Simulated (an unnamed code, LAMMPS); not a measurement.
# Settings and their price: liquid N-methylformamide at 298 K (108 atoms)

Density of this cell: 1.00 g/cm³. The cell holds 108 atoms: 24 C, 12 N, 12 O and 60 H. Cell: a = 10.550 Å, b = 10.550 Å, c = 10.550 Å, α = 90.0°, β = 90.0°, γ = 90.0°. 12 N-methylformamide placed at random, at 1 g/cm³; overlaps pushed apart, then 10 ps at 398 K with MMFF94 bonds, angles, torsions, charges and radii (Halgren, J. Comput. Chem. 17, 490 (1996)) in harmonic and 12-6 forms. Snapshot after 20 ps at 298 K and fixed volume.

Geometry: as built.

Reference run: Kohn-Sham DFT, PBE+D4, PAW (set soft_2), plane waves (unnamed code), cutoff 420 eV, Γ point, fermi-dirac smearing of 0.025 eV.

* r.m.s. force component: 1.083 eV/Å
* pressure: 2.06 GPa
* gap (highest filled to lowest empty level): 4.028 eV
* SCF cycles: 10
* time: 12 s on 4 threads of Arm Neoverse V2, shared host

**Question.** The same geometry is run again with each of these changes. How far do the results move, and how long does each run take?
- cutoff 300 eV
- support functions medium
- k-mesh 2×2×2
- rPW86 exchange with PBE correlation+rVV10
- functional PBEsol+D4
- cutoff 200 eV
- scf.n_extra_bands = 32

Each row is set against the plane-wave reference (Kohn-Sham DFT, PBE+D4, PAW (set soft_2), plane waves; r.m.s. force component 1.08 eV/Å). Energies are set beside the reference only for runs with its functional, potentials and electron count. The program adds a Pulay correction for the finite basis to its stress, so pressure follows the cutoff otherwise than in a code without one. Times are for 4 threads of Arm Neoverse V2, shared host. The reference's time includes grids, which some other runs skip.

```
                                      run  Δ force, r.m.s. (meV/Å)  share of r.m.s. force (%)  Δ energy (meV/atom)  Δ pressure (GPa)  Δ gap (eV)  cycles     time  host memory (GiB)
                                reference                        -                          -                    -                 -           -      10     12 s                1.2
                            cutoff 300 eV                     82.7                       7.64                  128             0.723      0.0092      11    8.4 s               0.84
                 support functions medium                     6.65                      0.614                -4.16           -0.0453      2.0e-4      14  1.7 min                2.2
                             k-mesh 2×2×2                     2.48                      0.229               0.0046           -0.0039     -0.0185      10     88 s                5.8
rPW86 exchange with PBE correlation+rVV10                      108                       9.97                    -             0.343     -0.0287      11     18 s                1.5
                     functional PBEsol+D4                      139                       12.8                    -            -0.442      -0.048      11     12 s                1.2
                            cutoff 200 eV                      793                       73.3                 1606            -0.300       0.067      11    6.2 s               0.57
                   scf.n_extra_bands = 32                    0.017                     0.0016                    0                 0           0      11    9.2 s                1.0
```

Among the changes of functional, dispersion, potentials or spin set against this reference, functional PBEsol+D4 moves the forces most, by 139 meV/Å r.m.s. (13 %). Among numerical settings the force difference runs from 0.017 meV/Å (scf.n_extra_bands = 32) to 793 meV/Å (cutoff 200 eV). At 108 atoms the run with support functions medium takes roughly 8.8 times the time of plane waves (whose run also made extra analyses, so the like-for-like ratio is larger), in 14 SCF cycles against 10. In energy the support functions at preset levels lie below plane waves at 420 eV. Their grid holds more waves than that cutoff, so part of the difference is likely the reference's own basis error. 

[Logs are printed without paths, hosts, clocks, repeated set-up lines and the standing remarks that a program may print on its own settings, such as how far it seeks lower states.]

[Hosts, paths, dates, database ids (printed as entryN), source tags and the programs' standing remarks are cut or masked in the printed files.]

[The MMFF94 radii named for the starting cell were scaled by 0.96; in molecules described by MMFF94, hydrogen bound to N, O or S took a small fixed 12-6 site in their place.]
